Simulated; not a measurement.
**SnS (F-43m): from the cell to its phonons**

Aim: the vibrations of SnS (F-43m), their spectra, and whether the structure is stable.

Program: an electronic-structure code. Level of theory: DFT PBEsol, scalar-relativistic, plane waves, PAW; PAW set soft_1. Results are calculated unless marked as measured.

### 1. The structure

The structure is cubic, space group F-43m (No. 216). Conventional cell: a = 6.530 Å, b = 6.530 Å, c = 6.530 Å, α = 90.00°, β = 90.00°, γ = 90.00°. Nearest to Sn lie 4 S at 2.83 Å. Nearest to S lie 4 Sn at 2.83 Å. Farther neighbours and most contacts between anions are not listed.

### 2. Relaxation, k-mesh 10×10×10, smearing width 0.01 eV

Harmonic phonons are second derivatives at a point where the forces vanish, and they are wanted at zero stress, so atoms and cell are relaxed first.

Contents of input.yaml:

```yaml
crystal:
  lattice:
    - [0.0, 3.265142, 3.265142]
    - [3.265142, 0.0, 3.265142]
    - [3.265142, 3.265142, 0.0]
  atoms:
    - { symbol: Sn, position: [0.0, 0.0, 0.0] }
    - { symbol: S, position: [0.75, 0.75, 0.75] }
kpoints:
  mp_grid: { grid: [10, 10, 10] }
hamiltonian:
  xc: pbesol
  pseudopotentials: { kind: paw, paw: { folder: soft_1 }, xc_functional: pbe }
scf:
  occupations: { method: gaussian, width: 0.01 }
output:
  forces: true
  stress: true
  eigenvalues: true
  write_density: true
  write_potential: true
  elf: true
  volumetric_format: npy
relax:
  adjacent_minimum: "off"
  f_tol: 0.005
  max_steps: 80
  cell: { stress_tol: 0.05 }
```

Started as:

```bash
dft run input.yaml --threads 4 --pin off --max-ram 10240MiB --backend cpu --events-out ev --progress --plain --runs-dir out
```

Numbers of over 12 decimals in the logs are rounded to 6 here.

The program printed:

```text
Engine: dft, aarch64-unknown-linux-gnu
Pseudopotentials: kind: paw
Pseudopotential: Sn, paw, valence charge 14, recommended cutoff 420 eV (normal), soft_1/Sn.paw
Pseudopotential: S, paw, valence charge 6, recommended cutoff 420 eV (normal), soft_1/S.paw
Functional definition: PBEsol
  exchange = pbesol_x
  correlation = pbesol_c
Crystal: 2 atoms, lattice volume = 69.620 Å³
Basis set: ecut = 420 eV, 1363 PW (Γ), exchange–correlation on 64×64×64 points (8 copies of the dense FFT grid, shifted against one another)
Bands: 14, of which v1, the nominal top of the filled ones, is band 10 counted from 1 (9 counted from 0)
Symmetry: 24 space group operations
Space group: F-43m (ITA 216), of the structure as read, at distance tolerance 4.1e-5 Å
k-points: 47 of 1000 (time reversal used)
Non-local potential: Sn, projectors of the file, l = 0: 2, l = 1: 2, l = 2: 2, l = 3: 1
Non-local potential: S, projectors of the file, l = 0: 2, l = 1: 2, l = 2: 1
PAW form: soft (Blöchl's): semilocal exchange-correlation on the pseudo side does not see the compensation charge
PAW frozen core: Sn, regenerated for the run's functional, and the local potential with it (the file was generated under x = pbe(κ = 0.804, μ = 0.219515), c = pbe(β = 0.066725))
PAW frozen core: S, regenerated for the run's functional, and the local potential with it (the file was generated under x = pbe(κ = 0.804, μ = 0.219515), c = pbe(β = 0.066725))
PAW one-centre angular grid: Sn, 590 points (default); XC on 64 Gauss nodes
PAW one-centre angular grid: S, 110 points (default); XC on 64 Gauss nodes
Initial density: superposition of atomic densities (chi_scale 0.1, normalization cell, long waves kept (reshape's long-wave potential 0.00 eV rms))
Initial wavefunctions: pseudopotential atomic-orbital guess
Functional: x = pbesol(κ = 0.804, μ = 0.123457), c = pbesol(β = 0.046)
SCF iter   1: F=—  HF=-6835.061426 eV  |F-HF|=—  |Δ(HF+E_count)|=         —  Δρ=1.82e-2  dr2=4.85e-1  ethr=3.10e-3  ⟨swp⟩=6.9  Hψ=4447  notcnv=0
preconditioner: auto → none  [insulator: Δε(μ)=0.475 eV  Ē_g=8.938 eV  σ=0.010 eV  W_gap=1.00  n_scr=14 (ndim 8)  ℏωp=14.1 eV  f_vac=0.033  D(μ)=0.00/eV (n_scr^D=0)  ε∞_Penn≈3.5]
SCF iter   2: F=—  HF=-6834.968633 eV  |F-HF|=—  |Δ(HF+E_count)|=   9.28e-2  Δρ=1.15e-2  dr2=1.19e-1  ethr=2.42e-3  ⟨swp⟩=2.7  Hψ=1334  notcnv=0
preconditioner: auto → LDOS  [insulator: Δε(μ)=0.066 eV  Ē_g=8.651 eV  σ=0.010 eV  W_gap=0.75  n_scr=14 (ndim 8)  ℏωp=14.1 eV  f_vac=0.083  D(μ)=1.08/eV (n_scr^D=8)  ε∞_Penn≈3.6  β→1.0]
SCF iter   3: F=—  HF=-6834.943347 eV  |F-HF|=—  |Δ(HF+E_count)|=   2.53e-2  Δρ=2.70e-3  dr2=4.61e-3  ethr=5.94e-4  ⟨swp⟩=2.2  Hψ=989  notcnv=0
SCF iter   4: F=—  HF=-6834.944998 eV  |F-HF|=—  |Δ(HF+E_count)|=   1.65e-3  Δρ=4.80e-4  dr2=1.81e-4  ethr=2.30e-5  ⟨swp⟩=2.3  Hψ=1131  notcnv=0
SCF iter   5: F=—  HF=-6834.944996 eV  |F-HF|=—  |Δ(HF+E_count)|=   1.38e-6  Δρ=1.91e-4  dr2=1.83e-5  ethr=9.07e-7  ⟨swp⟩=2.0  Hψ=1316  notcnv=0
SCF iter   6: F=—  HF=-6834.944996 eV  |F-HF|=—  |Δ(HF+E_count)|=   3.38e-7  Δρ=3.33e-5  dr2=6.95e-7  ethr=9.14e-8  ⟨swp⟩=2.0  Hψ=1113  notcnv=0
SCF iter   7: F=-6834.944996 eV  HF=-6834.944996 eV  |F-HF|=4.45e-9  |Δ(HF+E_count)|=   1.57e-7  Δρ=2.90e-6  dr2=6.04e-9  ethr=5.00e-10  ⟨swp⟩=12.0  Hψ=5451  notcnv=0
SCF 1 converged in 7 iterations: F = -6834.944996 eV  dr2 = 6.04e-9
  greatest PAW one-centre occupation: 0.992 electrons in one spin orbital (limit 2), on the Sn atom at site 0 (counted from 0), in its partial waves of l = 2
relax step   1: F+E_penalty+E_count = -6834.94499617 eV  Δ(F+E_penalty+E_count) = +0.000e0 eV  max|allowed force component| = 8.882e-16 eV/Å  Δτ_max = 0.0000 Å  P = -1.765 GPa  Ω = 69.620 Å³  (7 SCF iters, dr2 threshold 1.00e-7 eV, accepted)
Crystal: 2 atoms, lattice volume = 65.317 Å³
Basis set: ecut = 420 eV, 1243 PW (Γ), exchange–correlation on 64×64×64 points (8 copies of the dense FFT grid, shifted against one another)
Initial density: handed on by an earlier stage of this run
Initial wavefunctions: those handed on with the density
iter 1 solved again at ethr=1.13e-5 eV; its pass at ethr=3.10e-3 eV (dr2=2.26e-3 eV) is discarded
SCF iter   1: F=—  HF=-6834.964350 eV  |F-HF|=—  |Δ(HF+E_count)|=         —  Δρ=1.19e-3  dr2=2.05e-3  ethr=1.13e-5  ⟨swp⟩=2.9  Hψ=5509  notcnv=0
preconditioner: auto → LDOS  [metal: Δε(μ)=0.006 eV  Ē_g=8.976 eV  σ=0.010 eV  W_gap=0.31  n_scr=14 (ndim 8)  ℏωp=14.5 eV  f_vac=0.086  D(μ)=1.89/eV (n_scr^D=14)  β→1.0]
SCF iter   2: F=—  HF=-6834.963884 eV  |F-HF|=—  |Δ(HF+E_count)|=   4.66e-4  Δρ=5.32e-4  dr2=3.10e-4  ethr=1.02e-5  ⟨swp⟩=2.9  Hψ=1090  notcnv=0
SCF iter   3: F=—  HF=-6834.963862 eV  |F-HF|=—  |Δ(HF+E_count)|=   2.24e-5  Δρ=1.17e-4  dr2=1.49e-5  ethr=1.55e-6  ⟨swp⟩=2.7  Hψ=1014  notcnv=0
SCF iter   4: F=—  HF=-6834.963860 eV  |F-HF|=—  |Δ(HF+E_count)|=   2.37e-6  Δρ=6.92e-5  dr2=2.46e-6  ethr=7.47e-8  ⟨swp⟩=2.0  Hψ=1129  notcnv=0
SCF iter   5: F=-6834.963858 eV  HF=-6834.963858 eV  |F-HF|=1.19e-8  |Δ(HF+E_count)|=   1.50e-6  Δρ=8.77e-6  dr2=4.34e-8  ethr=1.00e-9  ⟨swp⟩=9.4  Hψ=5529  notcnv=0
SCF 2 converged in 5 iterations: F = -6834.963858 eV  dr2 = 4.34e-8
relax step   2: F+E_penalty+E_count = -6834.96385806 eV  Δ(F+E_penalty+E_count) = -1.886e-2 eV  max|allowed force component| = 8.697e-16 eV/Å  Δτ_max = 0.0000 Å  P = +0.479 GPa  Ω = 65.317 Å³  energy of the carried Pulay correction = +2.482e-4 eV  (5 SCF iters, dr2 threshold 2.00e-7 eV, accepted)
Crystal: 2 atoms, lattice volume = 66.190 Å³
Basis set: ecut = 420 eV, 1291 PW (Γ), exchange–correlation on 64×64×64 points (8 copies of the dense FFT grid, shifted against one another)
iter 1 solved again at ethr=6.87e-7 eV; its pass at ethr=3.10e-3 eV (dr2=1.37e-4 eV) is discarded
SCF iter   1: F=—  HF=-6834.965008 eV  |F-HF|=—  |Δ(HF+E_count)|=         —  Δρ=2.43e-4  dr2=8.44e-5  ethr=6.87e-7  ⟨swp⟩=3.1  Hψ=5268  notcnv=0
preconditioner: auto → LDOS  [insulator: Δε(μ)=0.067 eV  Ē_g=8.931 eV  σ=0.010 eV  W_gap=0.75  n_scr=14 (ndim 8)  ℏωp=14.4 eV  f_vac=0.099  D(μ)=1.08/eV (n_scr^D=8)  ε∞_Penn≈3.6  β→1.0]
SCF iter   2: F=—  HF=-6834.964989 eV  |F-HF|=—  |Δ(HF+E_count)|=   1.93e-5  Δρ=9.24e-5  dr2=5.46e-6  ethr=4.22e-7  ⟨swp⟩=2.6  Hψ=1008  notcnv=0
SCF iter   3: F=—  HF=-6834.964988 eV  |F-HF|=—  |Δ(HF+E_count)|=   3.90e-7  Δρ=2.74e-5  dr2=6.07e-7  ethr=2.73e-8  ⟨swp⟩=2.4  Hψ=1087  notcnv=0
SCF iter   4: F=-6834.964988 eV  HF=-6834.964988 eV  |F-HF|=4.30e-8  |Δ(HF+E_count)|=   3.87e-7  Δρ=1.00e-5  dr2=4.16e-8  ethr=1.00e-9  ⟨swp⟩=13.0  Hψ=5709  notcnv=0
SCF 3 converged in 4 iterations: F = -6834.964988 eV  dr2 = 4.16e-8
  Residual-converged pass: ⟨swp⟩=1.0  Hψ=847  notcnv=0  max |occ|·‖R‖ = 7.1e-9 eV (tolerance 1.0e-8 eV)  dr2=4.16e-8  dr2_onsite=1.63e-8  max |Δocc| = 5.2e-14
relax step   3: F+E_penalty+E_count = -6834.96498770 eV  Δ(F+E_penalty+E_count) = -1.130e-3 eV  max|allowed force component| = 6.846e-16 eV/Å  Δτ_max = 0.0000 Å  P = -0.043 GPa  Ω = 66.190 Å³  energy of the carried Pulay correction = +1.965e-4 eV  (4 SCF iters, dr2 threshold 2.00e-7 eV, accepted)
Initial wavefunctions: pseudopotential atomic-orbital guess (no wavefunctions were taken with the density)
iter 1 solved again at ethr=3.54e-7 eV; its pass at ethr=3.10e-3 eV (dr2=7.09e-5 eV) is discarded
SCF iter   1: F=—  HF=-6834.964810 eV  |F-HF|=—  |Δ(HF+E_count)|=         —  Δρ=3.33e-5  dr2=1.63e-7  ethr=3.54e-7  ⟨swp⟩=4.3  Hψ=6793  notcnv=0
preconditioner: auto → LDOS  [insulator: Δε(μ)=0.065 eV  Ē_g=8.930 eV  σ=0.010 eV  W_gap=0.75  n_scr=14 (ndim 8)  ℏωp=14.4 eV  f_vac=0.098  D(μ)=1.08/eV (n_scr^D=8)  ε∞_Penn≈3.6  β→1.0]
SCF iter   2: F=—  HF=-6834.964808 eV  |F-HF|=—  |Δ(HF+E_count)|=   1.72e-6  Δρ=1.39e-5  dr2=9.80e-8  ethr=8.13e-10  ⟨swp⟩=2.2  Hψ=1154  notcnv=0
SCF iter   3: F=—  HF=-6834.964808 eV  |F-HF|=—  |Δ(HF+E_count)|=   7.07e-8  Δρ=2.07e-6  dr2=6.09e-10  ethr=4.90e-10  ⟨swp⟩=2.0  Hψ=1114  notcnv=0
SCF iter   4: F=-6834.964808 eV  HF=-6834.964808 eV  |F-HF|=1.82e-12  |Δ(HF+E_count)|=   1.59e-9  Δρ=1.64e-7  dr2=1.13e-11  ethr=1.00e-12  ⟨swp⟩=6.6  Hψ=3833  notcnv=0
SCF 4 converged in 4 iterations: F = -6834.964808 eV  dr2 = 1.13e-11
relax step   4: F+E_penalty+E_count = -6834.96480794 eV  Δ(F+E_penalty+E_count) = +1.798e-4 eV  max|allowed force component| = 7.957e-16 eV/Å  Δτ_max = 0.0000 Å  P = -0.044 GPa  Ω = 66.190 Å³  stress off target by 4.38e-2 GPa  SCF on the basis re-selected at this cell (its energy is not comparable with the rows above)  (4 SCF iters)
basis re-selected at this cell: Δ(F+E_penalty+E_count) = +1.798e-4 eV, ΔP = -0.001 GPa vs the last step (what re-selecting the basis moved, of the pressure what is left beyond the Pulay correction that the steps carried, after the strain that the cell walked since its last selection, with what the two solves' SCF thresholds leave and, on support functions, any second-order correction that the steps lacked; it is no m [...]
SCF converged after 4 iterations
Free energy (F): -6834.964808 eV
Harris-Foulkes:  -6834.964808 eV  (|F-HF|=1.82e-12)
Internal energy: -6834.964754 eV  (E = F + TS)
E sigma→0 (E₀):  -6834.964781 eV
Entropy (-TS):   -0.000054 eV (-0.027 meV/atom)
Fermi energy:    5.292284 eV
--- Per-component energies (eV) ---
  E_band       = -165.671931
  E_kinetic    = 270.024227
  E_local      = -1565.600510  (includes V_loc(G=0)·N_el)
  E_nonlocal   = 182.278850
  E_hartree    = 719.428247
  E_xc         = -211.580989
  E_vxc        = -161.175833  (∫ρ·V_xc dr)
  E_paw        = -4886.136211  (= ΣΔE_a)
  E_vpaw       = -330.055541  (= ΣTr[D̂ρ^β])
  E_aug_tail   = 0.000287  (compensation charges beyond the density's cutoff)
  E_ewald      = -1343.725444
  E_core_change = 0.346789  (= ΣΔE_core)
  E_smearing   = -0.000054  (= −TS)
  E_closure    = 0.000000  (closes the sum)
  Σ components = -6834.964808   (vs F -6834.964808, Δ=0.00e0)
--- Forces (eV/Å), atoms counted from 1 ---
  atom   1  Sn     0.00000000    -0.00000000    -0.00000000
  atom   2  S     -0.00000000     0.00000000     0.00000000
  max |Σ_I F_I| component: 3.05e-16 eV/Å
--- Stress (GPa, compression-positive) ---
       -0.043838      -0.000000      -0.000000
       -0.000000      -0.043838      -0.000000
       -0.000000       0.000000      -0.043838
  P = ⅓ Tr σ = -0.0438 GPa (-0.438 kbar)
--- Band table (eV; the first three rows and the last of 47) ---
  k-point 0: bands = [... 6 lower, 0.3716, 2.7339, 2.7339, 2.7339, 7.0292, 7.0292, 7.0292, 10.6134]
  k-point 1: bands = [... 6 lower, 0.0514, 2.6753, 2.6753, 2.9270, 6.9611, 7.1342, 7.1342, 11.0561]
  k-point 2: bands = [... 6 lower, -0.6192, 2.5340, 2.5340, 3.1870, 7.0540, 7.3756, 7.3756, 11.8329]
  k-point 46: bands = [... 6 lower, -2.2226, 1.2058, 1.2784, 5.2875, 6.6458, 7.9669, 9.6372, 10.5649]
--- Relaxed structure (3 steps of the walk, 3 accepted, 1 SCFs on fresh bases) ---
  F+E_penalty+E_count = -6834.96480794 eV   max|allowed force component| = 7.957e-16 eV/Å   (the final SCF, on the basis selected at the relaxed cell)
  cell:  # Å, volume = 66.1902 Å³
    - [0, 3.210612, 3.210612]
    - [3.210612, 0, 3.210612]
    - [3.210612, 3.210612, 0]
  atoms:
    - { symbol: Sn, position: [0, 0, 0] }
    - { symbol: S, position: [0.750000, 0.750000, 0.750000] }
```

The job ended after 6.6 s (4 threads of Arm Neoverse V1, shared host; peak memory 0.4 GiB; 25 s of CPU time).

Relaxation path:

```csv
step,energy less that of the first step (eV),largest force component (eV/Å),pressure (GPa),volume (Å³)
1,0.0000,0.0000,-1.76,69.62
2,-0.0189,0.0000,0.48,65.32
3,-0.0200,0.0000,-0.04,66.19
4*,-0.0198,0.0000,-0.04,66.19
```

Relaxation steps marked * repeat the geometry before them on a plane-wave basis chosen anew for their cell, so energy and pressure can jump there.

The run keeps the 24 symmetry operations that it works with, so distortions that break them were not tested.

```csv
"conventional cell, symmetrised",before,after,change
a (Å),6.530,6.421,-1.7 %
b (Å),6.530,6.421,-1.7 %
c (Å),6.530,6.421,-1.7 %
volume (Å³/atom),34.81,33.10,-4.9 %
```

Final coordinates:

```xyz
2
Lattice="0.0000 3.2106 3.2106 3.2106 0.0000 3.2106 3.2106 3.2106 0.0000" Properties=species:S:1:pos:R:3 pbc="T T T"
Sn    0.0000    0.0000    0.0000
S     4.8159    4.8159    4.8159
```

This step gave:

* pressure: -0.04384 GPa
* volume per atom: 33.10 Å³
* gap on the k-mesh: 0 eV

Valence density in the ac plane of a cell with a along [110], b along [-110] and c along [001] of the cube at fractional y = 0.000, with atoms of Sn and S within 0.2 Å of it. It is the smooth field of the valence electrons, not physical close to the nuclei.

Ten steps, logarithmic in the rise over the least value, from '0' (0 e/Å³) to '9' (11 e/Å³), each cell a mean:
```
9852100012589963100001369
7531000001357642100001246
3210000001123321000000123
1100000000011110000000011
0000000000000000000000000
0000000000000000000000000
0000000000000000000000000
0000000000000000000000000
0000011100000000011110000
0001123211000000122221000
0002344431000001234432100
0012454542100002344443200
1113442443111112453354211
2223454543222222454453222
5422344432245432344443234
8742223222478853223322358
9852111112589973211112379
```
Columns run along a (9.1 Å), rows up along c (6.4 Å), edges of the conventional cell, whose origin can differ from the input's. Atoms in or near the plane, at fractional coordinates: Sn at (0.50, 0.00), Sn at (0.00, 0.00), S at (0.75, 0.25), S at (0.25, 0.25).

ELF in the ac plane of a cell with a along [110], b along [-110] and c along [001] of the cube at fractional y = 0.000, with atoms of Sn and S within 0.2 Å of it. It is the smooth field of the valence electrons, not physical close to the nuclei.

Ten even steps from '_' (0.00) to '@' (0.83), each cell a mean:
```
__..--==::......::==--..____::==--........--==::__
::--====::______::====--::::====--..____..--====::
======--..______..--==========--::________::======
----::..__________..::------::..____________::::--
....__________________......____________________..
__________________________________________________
__________________________________________________
__________......__________________........________
______..--======--..__________..::--====--::..____
____::==##%%%%%%##==::______..--**##%%%%##**--..__
__..==##@@@@@@@@@@##==..____::**%%@@@@@@@@%%++::__
__..++%%@@##==##@@%%==..__..--##@@@@++++@@@@##::__
::::==%%@@--__==@@%%==::::::--##@@##....##@@##--::
----==##@@##==##@@##==--------++@@@@==++@@@@++----
------++%%@@@@@@%%++----------==##@@@@@@@@##==----
..::----++%%%%%%++----::....----==##%%%%##==----..
____------======------______::------====------::__
```
Columns run along a (9.1 Å), rows up along c (6.4 Å), edges of the conventional cell, whose origin can differ from the input's. Atoms in or near the plane, at fractional coordinates: Sn at (0.50, 0.00), Sn at (0.00, 0.00), S at (0.75, 0.25), S at (0.25, 0.25).

Electrostatic potential energy in the ac plane of a cell with a along [110], b along [-110] and c along [001] of the cube at fractional y = 0.000, with atoms of Sn and S within 0.2 Å of it. With pseudopotentials it is smooth inside the atoms' cores, unlike the true potential.

Ten even steps from '_' (-34 eV) to '@' (10 eV), each cell a mean:
```
@@==--##@@@@@@@@@@##--++@@##::++%%@@@@@@@@%%++::%%
--::++%%@@@@@@@@@@%%++::--::--##%%@@@@@@@@%%##--::
++**%%@@@@@@@@@@@@@@%%**++**##%%@@@@@@@@@@@@%%##++
%%%%@@@@@@@@@@@@@@@@@@%%%%%%@@@@@@@@@@@@@@@@@@@@%%
@@@@@@@@@@@@@@@@@@@@@@@@@@@@@@@@@@@@@@@@@@@@@@@@@@
@@@@@@@@@@@@@@@@@@@@@@@@@@@@@@@@@@@@@@@@@@@@@@@@@@
@@@@@@@@@@@@@@@@@@@@@@@@@@@@@@@@@@@@@@@@@@@@@@@@@@
@@@@@@@@@@@@@@@@@@@@@@@@@@@@@@@@@@@@@@@@@@@@@@@@@@
@@@@@@@@@@@@@@@@@@@@@@@@@@@@@@@@@@@@@@@@@@@@@@@@@@
@@@@@@@@@@@@%%@@@@@@@@@@@@@@@@@@@@@@%%%%@@@@@@@@@@
@@@@@@@@%%++--++%%@@@@@@@@@@@@@@@@**====**@@@@@@@@
@@@@@@%%==______++%%@@@@@@@@@@@@##::____::##@@@@@@
@@@@@@%%::__..__--%%@@@@@@@@@@@@**__....__**@@@@@@
##%%%%%%==______==%%%%%%##%%%%%%##..____::##%%%%%%
--==##%%##++--++##%%##==----**%%%%**----**%%%%**--
++::==%%%%%%%%%%%%%%==::++==::**%%%%%%%%%%%%**::==
@@**::##@@@@@@@@@@##::**@@@@--++%%@@@@@@@@%%++--@@
```
Columns run along a (9.1 Å; values clipped at the 3rd and 97th percentile), rows up along c (6.4 Å), edges of the conventional cell, whose origin can differ from the input's. Atoms in or near the plane, at fractional coordinates: Sn at (0.50, 0.00), Sn at (0.00, 0.00), S at (0.75, 0.25), S at (0.25, 0.25).

In this step the volume went from 34.81 to 33.10 Å³/atom.

### 3. Relaxation, k-mesh 12×12×12, smearing width 0.1 eV

The relaxation is repeated from its end, on the mesh and smearing that suit the cell and gap now reached.

input.yaml, the sections that differ from step 2:

```yaml
crystal:
  lattice:
    - [0.0, 3.2106123176, 3.2106123176]
    - [3.2106123176, 0.0, 3.2106123176]
    - [3.2106123176, 3.2106123176, 0.0]
  atoms:
    - { symbol: Sn, position: [0.0, 0.0, 0.0] }
    - { symbol: S, position: [0.75, 0.75, 0.75] }
kpoints:
  mp_grid: { grid: [12, 12, 12] }
scf:
  occupations: { method: gaussian, width: 0.1 }
output:
  forces: true
  stress: true
  eigenvalues: true
# hamiltonian, relax: as in step 2
```

The program printed:

```text
[...]
Crystal: 2 atoms, lattice volume = 66.190 Å³
Basis set: ecut = 420 eV, 1291 PW (Γ), exchange–correlation on 64×64×64 points (8 copies of the dense FFT grid, shifted against one another)
Bands: 14, of which v1, the nominal top of the filled ones, is band 10 counted from 1 (9 counted from 0)
Symmetry: 24 space group operations
[...]
k-points: 72 of 1728 (time reversal used)
[...]
k-point 71: bands = [... 6 lower, -2.2032, 1.1882, 1.2681, 5.3772, 7.3031, 7.3088, 9.6211, 10.5798]
--- Relaxed structure (2 steps of the walk, 2 accepted, 1 SCFs on fresh bases) ---
[...]
cell:  # Å, volume = 66.0510 Å³
    - [0, 3.208360, 3.208360]
    - [3.208360, 0, 3.208360]
    - [3.208360, 3.208360, 0]
  atoms:
    - { symbol: Sn, position: [0, 0, 0] }
    - { symbol: S, position: [0.750000, 0.750000, 0.750000] }
[key lines of the parts left out:]
SCF converged after 5 iterations
Free energy (F): -6834.965506 eV
Fermi energy:    5.340831 eV
P = ⅓ Tr σ = 0.0177 GPa (0.177 kbar)
```

Elapsed: 6.1 s, on 4 threads; peak memory 0.42 GiB.

Little changed from the start: no atom moved by 0.005 Å and no cell edge by 0.1 %.

This step gave:

```
pressure        : 0.01766 GPa
volume per atom : 33.03 Å³
```

In this step the volume went from 33.10 to 33.03 Å³/atom.

(Part 1 of 3 ends here.)

[Logs are printed without paths, hosts, clocks, repeated set-up lines and the standing remarks that a program may print on its own settings, such as how far it seeks lower states.]

[Hosts, paths, dates, database ids (printed as entryN), source tags and the programs' standing remarks are cut or masked in the printed files.]
